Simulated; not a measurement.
# GdMg: parallel and opposed starts

Does GdMg prefer parallel or opposed moments?

Main program and level: unnamed code; LDA with U = 3.6 eV on Gd f; plane-wave spin-polarised DFT, collinear, default PAW files, self-consistent single point.

In doubt: warnings of the run leave room for a lower electronic state (steps 3, 4), so energies may not be the lowest and differences between runs may mislead; couplings from runs with rigid moments are approximate, which bears on exchange couplings and what follows from them.

## (1) Set-up

The structure is cubic, space group Pm-3m (No. 221). The conventional cell has a = 3.824 Å, b = 3.824 Å, c = 3.824 Å, α = 90.00°, β = 90.00°, γ = 90.00°. Gd has 8 Mg at 3.31 Å nearest. Mg has 8 Gd at 3.31 Å nearest. Farther neighbours are not listed.

## (2) Order 1, typed as ferro +

The density is converged from the given moments; the state reached depends on that start.

All moments start parallel, the simplest order.

File input.yaml:

```yaml
crystal:
  lattice:
    - [3.824, 0.0, 0.0]
    - [0.0, 3.824, 0.0]
    - [0.0, 0.0, 3.824]
  atoms:
    - { symbol: Gd, position: [0.0, 0.0, 0.0], spin: 7.0 }
    - { symbol: Mg, position: [0.5, 0.5, 0.5] }
magnetization:
  spin_polarized: true
kpoints:
  mp_grid: { grid: [10, 10, 10] }
hamiltonian:
  xc: lda
  hubbard: { sites: [{ species: Gd, l: f, u_eff: 3.6 }] }
scf:
  occupations: { method: fermi_dirac, width: 0.15 }
checkpoint:
  write: ground.run
  compress: false
  write_wavefunctions: false
  write_every: 100000
```

Started as:

```sh
$ dft run input.yaml --threads 2 --pin off --max-ram 5120MiB --backend cpu --events-out ev --progress --plain --runs-dir out
```

Numbers of over 12 decimals in the logs are rounded to 6 here.

What it wrote:

```text
Gd: projections on atomic orbitals take those of the free atom [Kr 4d10] 4f7 5s2 5p6 5d1 6s2, of charge +0.00 (hamiltonian.pseudopotentials.projection_atoms); the dataset's partial waves leave at most 2.5e-4 of an orbital's norm unspanned inside its sphere
Mg: projections on atomic orbitals take those of the free atom [He] 2s2 2p6 3s2, of charge +0.00 (hamiltonian.pseudopotentials.projection_atoms); the dataset's partial waves leave at most 2.0e-8 of an orbital's norm unspanned inside its sphere
Engine: dft, aarch64-unknown-linux-gnu
Pseudopotentials: kind: paw
Pseudopotential: Gd, paw, valence charge 18, recommended cutoff 420 eV (normal), Gd.paw
Pseudopotential: Mg, paw, valence charge 10, recommended cutoff 420 eV (normal), Mg.paw
Functional definition: SPW92
  exchange = slater_x
  correlation = pw_c
Crystal: 2 atoms, lattice volume = 55.918 Å³
Basis set: ecut = 420 eV, 1045 PW (Γ)
Bands: 22, of which v1, the nominal top of the filled ones, is band 14 counted from 1 (13 counted from 0)
Symmetry: 48 space group operations
Space group: Pm-3m (ITA 221), of the structure as read, at distance tolerance 3.8e-5 Å
Magnetic group: BNS 221.92 (UNI 1594), of the structure as read, at distance tolerance 3.8e-5 Å
k-points: 56 of 1000
Non-local potential: Gd, projectors of the file, l = 0: 3, l = 1: 2, l = 2: 2, l = 3: 3
Non-local potential: Mg, projectors of the file, l = 0: 3, l = 1: 2, l = 2: 1
PAW form: soft (Blöchl's): semilocal exchange-correlation on the pseudo side does not see the compensation charge
PAW frozen core: Gd, regenerated for the run's functional, and the local potential with it (the file was generated under x = pbe(κ = 0.804, μ = 0.219515), c = pbe(β = 0.066725))
PAW frozen core: Mg, regenerated for the run's functional, and the local potential with it (the file was generated under x = pbe(κ = 0.804, μ = 0.219515), c = pbe(β = 0.066725))
PAW one-centre angular grid: Gd, 590 points (default); XC on 64 Gauss nodes
PAW one-centre angular grid: Mg, 110 points (default); XC on 64 Gauss nodes
Initial density: superposition of atomic densities (chi_scale 0.1, normalization cell)
Starting moments: Σ|m| = 7 μB on 1 of 2 sites
Initial wavefunctions: pseudopotential atomic-orbital guess
Functional: x = slater, c = lda
iter 1 solved again at ethr=9.09e-4 eV; its pass at ethr=3.10e-3 eV (dr2=2.55e-1 eV) is discarded
SCF iter   1: F=—  HF=-11027.982702 eV  |F-HF|=—  |Δ(HF+E_count)|=         —  Δρ=2.72e-2 (↑1.07e-2 ↓2.72e-2)  dr2=2.54e-1  dr2_m=1.61e-1  M=7.281 μB ∫|m|=7.281 μB  β_m=0.30  ethr=9.09e-4  ⟨swp⟩=1.0  Hψ=13370  notcnv=0
Mixer restart at iter 1: flushing history
preconditioner: auto → Kerker (q_TF=auto, 2.431 Å⁻¹)  [metal: Δε(μ)=0.008 eV  Ē_g=6.930 eV  σ=0.150 eV  W_gap=0.01  n_scr=18 (ndim 8)  ℏωp=17.2 eV  f_vac=0.000  D(μ)=2.90/eV (n_scr^D=26)]
spin=Collinear: Kerker preconditioning applied to the charge; magnetization (m = ρ↑ − ρ↓) channel mixes plain (no charge-response kernel on spin).
SCF iter   2: F=—  HF=-11028.108711 eV  |F-HF|=—  |Δ(HF+E_count)|=   1.26e-1  Δρ=2.37e-2 (↑8.48e-3 ↓2.37e-2)  dr2=2.09e-1  dr2_m=1.15e-1  M=7.334 μB ∫|m|=7.334 μB  β_m=0.38  ethr=9.06e-4  ⟨swp⟩=1.5  Hψ=2632  notcnv=0  defer=1
SCF iter   3: F=—  HF=-11028.455233 eV  |F-HF|=—  |Δ(HF+E_count)|=   3.47e-1  Δρ=1.06e-2 (↑3.94e-3 ↓1.06e-2)  dr2=4.81e-2  dr2_m=2.30e-2  M=7.524 μB ∫|m|=7.525 μB  β_m=0.64  ethr=7.48e-4  ⟨swp⟩=2.4  Hψ=5343  notcnv=0
SCF iter   4: F=—  HF=-11028.478186 eV  |F-HF|=—  |Δ(HF+E_count)|=   2.30e-2  Δρ=6.00e-3 (↑1.58e-3 ↓6.00e-3)  dr2=8.98e-3  dr2_m=7.04e-3  M=7.631 μB ∫|m|=7.632 μB  β_m=0.70  ethr=1.72e-4  ⟨swp⟩=2.0  Hψ=5266  notcnv=0
SCF iter   5: F=—  HF=-11028.516721 eV  |F-HF|=—  |Δ(HF+E_count)|=   3.85e-2  Δρ=8.34e-4 (↑5.41e-4 ↓8.34e-4)  dr2=1.30e-3  dr2_m=3.73e-5  M=7.609 μB ∫|m|=7.609 μB  β_m=0.76  ethr=3.21e-5  ⟨swp⟩=2.0  Hψ=4946  notcnv=0
SCF iter   6: F=—  HF=-11028.516079 eV  |F-HF|=—  |Δ(HF+E_count)|=   6.42e-4  Δρ=7.97e-4 (↑4.51e-4 ↓7.97e-4)  dr2=4.25e-4  dr2_m=1.43e-4  M=7.611 μB ∫|m|=7.611 μB  β_m=0.88  ethr=4.63e-6  ⟨swp⟩=2.0  Hψ=4239  notcnv=0
SCF iter   7: F=—  HF=-11028.516552 eV  |F-HF|=—  |Δ(HF+E_count)|=   4.73e-4  Δρ=9.50e-5 (↑9.50e-5 ↓9.50e-5)  dr2=2.25e-5  dr2_m=3.22e-7  M=7.619 μB ∫|m|=7.619 μB  β_m=0.90  ethr=1.52e-6  ⟨swp⟩=2.0  Hψ=4066  notcnv=0
SCF iter   8: F=—  HF=-11028.516523 eV  |F-HF|=—  |Δ(HF+E_count)|=   2.87e-5  Δρ=1.68e-4 (↑2.42e-5 ↓1.68e-4)  dr2=1.72e-5  dr2_m=3.82e-6  M=7.620 μB ∫|m|=7.620 μB  β_m=0.90  ethr=8.03e-8  ⟨swp⟩=2.0  Hψ=4059  notcnv=0
SCF iter   9: F=—  HF=-11028.516540 eV  |F-HF|=—  |Δ(HF+E_count)|=   1.66e-5  Δρ=7.56e-5 (↑1.15e-5 ↓7.56e-5)  dr2=3.41e-6  dr2_m=8.34e-7  M=7.620 μB ∫|m|=7.620 μB  β_m=0.95  ethr=6.15e-8  ⟨swp⟩=2.2  Hψ=3768  notcnv=0
SCF iter  10: F=—  HF=-11028.516544 eV  |F-HF|=—  |Δ(HF+E_count)|=   4.43e-6  Δρ=2.95e-5 (↑3.67e-6 ↓2.95e-5)  dr2=4.62e-7  dr2_m=1.21e-7  M=7.620 μB ∫|m|=7.620 μB  β_m=0.97  ethr=1.22e-8  ⟨swp⟩=2.5  Hψ=3852  notcnv=0
SCF iter  11: F=—  HF=-11028.516545 eV  |F-HF|=—  |Δ(HF+E_count)|=   8.05e-7  Δρ=1.05e-6 (↑8.01e-7 ↓1.05e-6)  dr2=1.76e-9  dr2_m=4.37e-11  M=7.620 μB ∫|m|=7.620 μB  β_m=0.99  ethr=1.65e-9  ⟨swp⟩=2.0  Hψ=4062  notcnv=0
SCF iter  12: F=-11028.516545 eV  HF=-11028.516545 eV  |F-HF|=1.64e-10  |Δ(HF+E_count)|=  9.44e-10  Δρ=4.51e-7 (↑2.57e-7 ↓4.51e-7)  dr2=3.06e-10  dr2_m=8.71e-12  M=7.620 μB ∫|m|=7.620 μB  ethr=6.28e-12  ⟨swp⟩=1.2  Hψ=6567  notcnv=0
SCF 1 converged in 12 iterations: F = -11028.516545 eV  dr2 = 3.06e-10
  greatest PAW one-centre occupation: 1.000 electrons in one spin orbital (limit 2), on the Mg atom at site 1 (counted from 0), in its partial waves of l = 1
SCF converged after 12 iterations
Magnetization: 7.6197 μB (17.8099 up, 10.1901 down)
Absolute magnetization: 7.6203 μB (∫|ρ↑−ρ↓|, with the PAW one-centre terms)
Spin contamination: 0.0231 ħ² per cell (⟨S²⟩ above its minimum at these occupations)
Per-site moments (μB) at R_I (Å): [(7.279061, 1.366068), (0.041102, 1.366068)]
Free energy (F): -11028.516545 eV
Harris-Foulkes:  -11028.516545 eV  (|F-HF|=1.64e-10)
Internal energy: -11028.378391 eV  (E = F + TS)
E sigma→0 (E₀):  -11028.447468 eV
Entropy (-TS):   -0.138154 eV (-69.077 meV/atom)
Fermi energy:    9.234859 eV
--- Per-component energies (eV) ---
  E_band       = -421.596755
  E_kinetic    = 479.160626
  E_local      = -3776.496642  (includes V_loc(G=0)·N_el)
  E_nonlocal   = 389.387327
  E_hartree    = 1461.687979
  E_xc         = -259.462093
  E_vxc        = -289.036043  (∫ρ·V_xc dr)
  E_hubbard    = 0.040781  (on-site DFT+U / exact-exchange correction)
  E_vhub       = -12.550530  (the Hubbard potential's part of the band-sum identity)
  E_paw        = -6515.534000  (= ΣΔE_a)
  E_vpaw       = -135.438427  (= ΣTr[D̂ρ^β])
  E_aug_tail   = 0.000002  (compensation charges beyond the density's cutoff)
  E_ewald      = -2808.591882
  E_core_change = 1.429512  (= ΣΔE_core)
  E_smearing   = -0.138154  (= −TS)
  E_closure    = -0.000000  (closes the sum)
  Σ components = -11028.516545   (vs F -11028.516545, Δ=0.00e0)
Occupation matrices written to <dir>
```

Run time: 11 s. Hardware: 2 threads of Arm Neoverse N1, shared host; peak memory 0.45 GiB.

Site moment by atom:

| atom | site moment (μB) |
| --- | --- |
| Gd1 | 7.28 |
| Mg2 | 0.04 |

The run ends ferromagnetic, with moments up to 7.28 μB.

## (3) Run 2 (antiferro q=(0,1/2,1/2) +−)

Wavevectors q are in fractions of the reciprocal vectors of the first cell as typed.

Now an order with opposed moments, at the same cutoff and smearing.

The cell is doubled to 4 atoms to hold this order.

input.yaml, the sections that differ from step 2:

```yaml
crystal:
  lattice:
    - [3.824, 0.0, 0.0]
    - [0.0, 7.648, 0.0]
    - [0.0, 3.824, 3.824]
  atoms:
    - { symbol: Gd, position: [0.0, 0.0, 0.0], spin: 7.0 }
    - { symbol: Gd, position: [0.0, 0.5, 0.0], spin: -7.0 }
    - { symbol: Mg, position: [0.5, 0.0, 0.5] }
    - { symbol: Mg, position: [0.5, 0.5, 0.5] }
kpoints:
  mp_grid: { grid: [10, 5, 10] }
# magnetization, hamiltonian, scf, checkpoint: as in step 2
```

What it wrote:

```text
[...]
band count auto-derived: 43 (N_el = 56.0; filled up to band 28; 42 by the electrons, moments and atoms)
[...]
Crystal: 4 atoms, lattice volume = 111.837 Å³
Basis set: ecut = 420 eV, 2137 PW (Γ)
Bands: 43, of which v1, the nominal top of the filled ones, is band 28 counted from 1 (27 counted from 0)
Symmetry: 16 space group operations
[...]
k-points: 72 of 500
[...]
Starting moments: Σ|m| = 14 μB on 2 of 4 sites
Starting magnetic order: antiferromagnet; a translation exchanges its spin sublattices: spin-degenerate at every k-point
[...]
SCF iter  12: F=-22057.030369 eV  HF=-22057.030369 eV  |F-HF|=3.49e-10  |Δ(HF+E_count)|=   3.82e-9  Δρ=3.25e-7 (↑3.25e-7 ↓3.25e-7)  dr2=6.13e-10  dr2_m=9.84e-12  M=0.000 μB ∫|m|=15.161 μB  ethr=5.07e-12  ⟨swp⟩=1.5  Hψ=9025  notcnv=0
SCF 1 converged in 12 iterations: F = -22057.030369 eV  dr2 = 6.13e-10
[...]
WARN: an SCF from ferromagnetic starting moments (-7.00, -7.00, 0.00, 0.00 Bohr magnetons, atom by atom) was not made, by what the run has read of turns of its moments that order reads lower: the deck asks for what bars it, or types moments that do (magnetization.spin_polarized, in the input reference, names some of the keys), or the run goes by scf.lower_state_search: light, the default, which as a rule tries one only behind a close that has lost an order of both signs, or on which an open d or half-filled 4f shell of a PAW file has lost a moment that was set nearer to Hund's than to what is left; [rest of the remark cut]
SCF converged after 12 iterations
Magnetization: 0.0000 μB (28.0000 up, 28.0000 down)
Absolute magnetization: 15.1620 μB (∫|ρ↑−ρ↓|, with the PAW one-centre terms)
[...]
Per-site moments (μB) at R_I (Å): [(7.272851, 1.366068), (-7.272851, 1.366068), (8.388577516916673e-16, 1.366068), (-4.920908463286205e-16, 1.366068)]
Free energy (F): -22057.030369 eV
[...]
Internal energy: -22056.728434 eV  (E = F + TS)
E sigma→0 (E₀):  -22056.879401 eV
Entropy (-TS):   -0.301935 eV (-75.484 meV/atom)
Fermi energy:    9.225695 eV
[...]
Occupation matrices written to <dir>
```

Run time: 34 s. Hardware: 2 threads; peak memory 0.81 GiB; 67 s of CPU time.

Site moment by atom:

| atom | site moment (μB) |
| --- | --- |
| Gd1 | 7.27 |
| Gd2 | -7.27 |
| Mg3 | 0.00 |
| Mg4 | 0.00 |

The run ends antiferromagnetic, with moments up to 7.27 μB, 0.680 meV an atom above the first run in free energy.

## (4) Order 3, typed as antiferro q=(1/2,1/2,1/2) +−

The density is converged from the given moments; the state reached depends on that start.

The cell is doubled to 4 atoms to hold this order.

This run holds the same structure in another cell (a 3.824 → 7.648 Å, b 7.648 → 5.408 Å, α 45.0 → 60.0°, β 90.0 → 45.0°, γ 90.0 → 45.0°).

input.yaml, the sections that differ from step 3:

```yaml
crystal:
  lattice:
    - [7.648, 0.0, 0.0]
    - [3.824, 3.824, 0.0]
    - [3.824, 0.0, 3.824]
  atoms:
    - { symbol: Gd, position: [0.0, 0.0, 0.0], spin: 7.0 }
    - { symbol: Gd, position: [0.5, 0.0, 0.0], spin: -7.0 }
    - { symbol: Mg, position: [0.75, 0.5, 0.5] }
    - { symbol: Mg, position: [0.25, 0.5, 0.5] }
kpoints:
  mp_grid: { grid: [5, 10, 10] }
# magnetization, hamiltonian, scf, checkpoint: as in step 3
```

What it wrote:

```text
[...]
Crystal: 4 atoms, lattice volume = 111.837 Å³
Basis set: ecut = 420 eV, 2133 PW (Γ)
Bands: 43, of which v1, the nominal top of the filled ones, is band 28 counted from 1 (27 counted from 0)
[... 1 set-up line as in the run before ...]
[...]
k-points: 28 of 500
[...]
Starting moments: Σ|m| = 14 μB on 2 of 4 sites
[...]
Per-site moments (μB) at R_I (Å): [(7.195958, 1.366068), (-7.195958, 1.366068), (5.073458034373109e-17, 1.366068), (9.404375859325236e-17, 1.366068)]
Free energy (F): -22056.990394 eV
[...]
Internal energy: -22056.683006 eV  (E = F + TS)
E sigma→0 (E₀):  -22056.836700 eV
Entropy (-TS):   -0.307388 eV (-76.847 meV/atom)
Fermi energy:    9.219344 eV
[...]
Occupation matrices written to <dir>
[key lines of the parts left out:]
SCF converged after 12 iterations
Magnetization: 0.0000 μB (28.0000 up, 28.0000 down)
```

Run time: 14 s. Hardware: 2 threads; peak memory 0.57 GiB.

Site moment by atom:

| atom | site moment (μB) |
| --- | --- |
| Gd1 | 7.20 |
| Gd2 | -7.20 |
| Mg3 | 0.00 |
| Mg4 | 0.00 |

The run ends antiferromagnetic, with moments up to 7.20 μB, 10.7 meV an atom above the first run in free energy.

## (5) Order 4, typed as antiferro q=(0,0,1/2) +−

The cell is doubled to 4 atoms to hold this order.

This run holds the same structure in another cell (a 7.648 → 3.824 Å, b 5.408 → 3.824 Å, c 5.408 → 7.648 Å, α 60.0 → 90.0°, β 45.0 → 90.0°, γ 45.0 → 90.0°).

input.yaml, the sections that differ from step 4:

```yaml
crystal:
  lattice:
    - [3.824, 0.0, 0.0]
    - [0.0, 3.824, 0.0]
    - [0.0, 0.0, 7.648]
  atoms:
    - { symbol: Gd, position: [0.0, 0.0, 0.0], spin: 7.0 }
    - { symbol: Gd, position: [0.0, 0.0, 0.5], spin: -7.0 }
    - { symbol: Mg, position: [0.5, 0.5, 0.25] }
    - { symbol: Mg, position: [0.5, 0.5, 0.75] }
kpoints:
  mp_grid: { grid: [10, 10, 5] }
# magnetization, hamiltonian, scf, checkpoint: as in step 4
```

What it wrote:

```text
[...]
Crystal: 4 atoms, lattice volume = 111.837 Å³
Basis set: ecut = 420 eV, 2153 PW (Γ)
Bands: 43, of which v1, the nominal top of the filled ones, is band 28 counted from 1 (27 counted from 0)
[... 1 set-up line as in the run before ...]
[...]
k-points: 63 of 500
[...]
Starting moments: Σ|m| = 14 μB on 2 of 4 sites
[...]
Per-site moments (μB) at R_I (Å): [(7.279496, 1.366068), (-7.279496, 1.366068), (-1.540031579146071e-15, 1.366068), (1.6771118341281235e-15, 1.366068)]
Free energy (F): -22057.039419 eV
[...]
Internal energy: -22056.750371 eV  (E = F + TS)
E sigma→0 (E₀):  -22056.894895 eV
Entropy (-TS):   -0.289048 eV (-72.262 meV/atom)
Fermi energy:    9.218267 eV
[...]
Occupation matrices written to <dir>
[key lines of the parts left out:]
SCF converged after 12 iterations
Magnetization: 0.0000 μB (28.0000 up, 28.0000 down)
```

Run time: 28 s. Hardware: 2 threads; peak memory 0.76 GiB; 55 s of CPU time.

The run ends antiferromagnetic, with moments up to 7.28 μB, 1.58 meV an atom below the first run in free energy.

## (6) Energies of the orders

Lowest of the starts tried; no proof of the ground state. Ranking, by row:

| typed order | final state | order kept | energy over the lowest (meV an atom) | energy (meV a magnetic atom) | largest moment (μB) | net moment (μB a cell) | atoms |
| --- | --- | --- | --- | --- | --- | --- | --- |
| antiferro q=(0,0,1/2) +- | antiferromagnetic | yes | 0 | 0 | 7.279 | 0 | 4 |
| ferro + | ferromagnetic | yes | 1.582 | 3.164 | 7.279 | 7.62 | 2 |
| antiferro q=(0,1/2,1/2) +- | antiferromagnetic | yes | 2.262 | 4.525 | 7.273 | 0 | 4 |
| antiferro q=(1/2,1/2,1/2) +- | antiferromagnetic | yes | 12.26 | 24.51 | 7.196 | 0 | 4 |

## (7) Do the couplings give these energies?

Couplings from a run on the lowest state (rigid moments), the nearest shells, then any above a tenth of the largest J:

| pair | distance (Å) | mean J (meV) | range within the shell (meV) |
| --- | --- | --- | --- |
| Gd–Gd | 3.82 | 1.77 | 1.4 |
| Gd–Gd | 5.41 | -0.753 | 0.036 |
| Gd–Gd | 6.62 | -0.0108 | 0 |
| Gd–Gd | 7.65 | 0.0280 | 0.052 |
| Gd–Gd | 8.55 | 0.0373 | 0.034 |
| Gd–Gd | 9.37 | 0.0949 | 0.022 |

With E = −Σ J e·e over ordered pairs, summed pair by pair out to 10.82 Å, the orders cost (meV a magnetic atom):

| typed order | self-consistent | from the couplings |
| --- | --- | --- |
| antiferro q=(0,0,1/2) +- | 0.0 | 0.0 |
| ferro + | 3.2 | 5.2 |
| antiferro q=(0,1/2,1/2) +- | 4.5 | 9.3 |
| antiferro q=(1/2,1/2,1/2) +- | 24.5 | 28.1 |

## (8) Summary of results

```
lowest state found                : antiferromagnetic (typed antiferro q=(0,0,1/2) +−)
largest site moment in that state : 7.28 μB
net moment a cell in that state   : 0 μB
next state                        : ferromagnetic, 3.16 meV a magnetic atom higher
```

In words: Of the runs that finished, the antiferromagnetic state from the start «antiferro q=(0,0,1/2) +−» lies lowest, with moments up to 7.28 μB, 3.2 meV a magnetic atom below the next, a ferromagnetic state. The moments on Gd change by no more than 2 % between the orders, so they keep their size. The couplings rank the orders as the self-consistent runs do; the largest miss is 4.76 meV, on an order at 4.52 meV. The smearing matters: by the energies extrapolated to zero width, «ferro +» would come first. These are free energies at a smearing of 0.15 eV; extrapolated to zero width the step to the next state is -0.0206 meV a magnetic atom.

Caveats: Only free energies at a smearing of 0.15 eV are compared; with states at the Fermi level the differences shift at zero width. Only 4 distinct collinear end states were compared; further patterns, canted and longer-period orders are not in the ranking. The cell is a database entry; whether it is the phase that this substance takes at low temperature was not checked, so the results belong to this structure alone. The 4f shell is half filled, so it carries no orbital moment to first order.

[Logs and program files are shortened in this print: banners, set-up blocks, solver, clock and traceback lines can be left out without a mark of their own.]

[Logs are printed without paths, hosts, clocks, repeated set-up lines and the standing remarks that a program may print on its own settings, such as how far it seeks lower states.]

[Hosts, paths, dates, database ids (printed as entryN), source tags and the programs' standing remarks are cut or masked in the printed files.]

[Where a cell is said to come from a database of computed structures, the database is the Materials Project.]
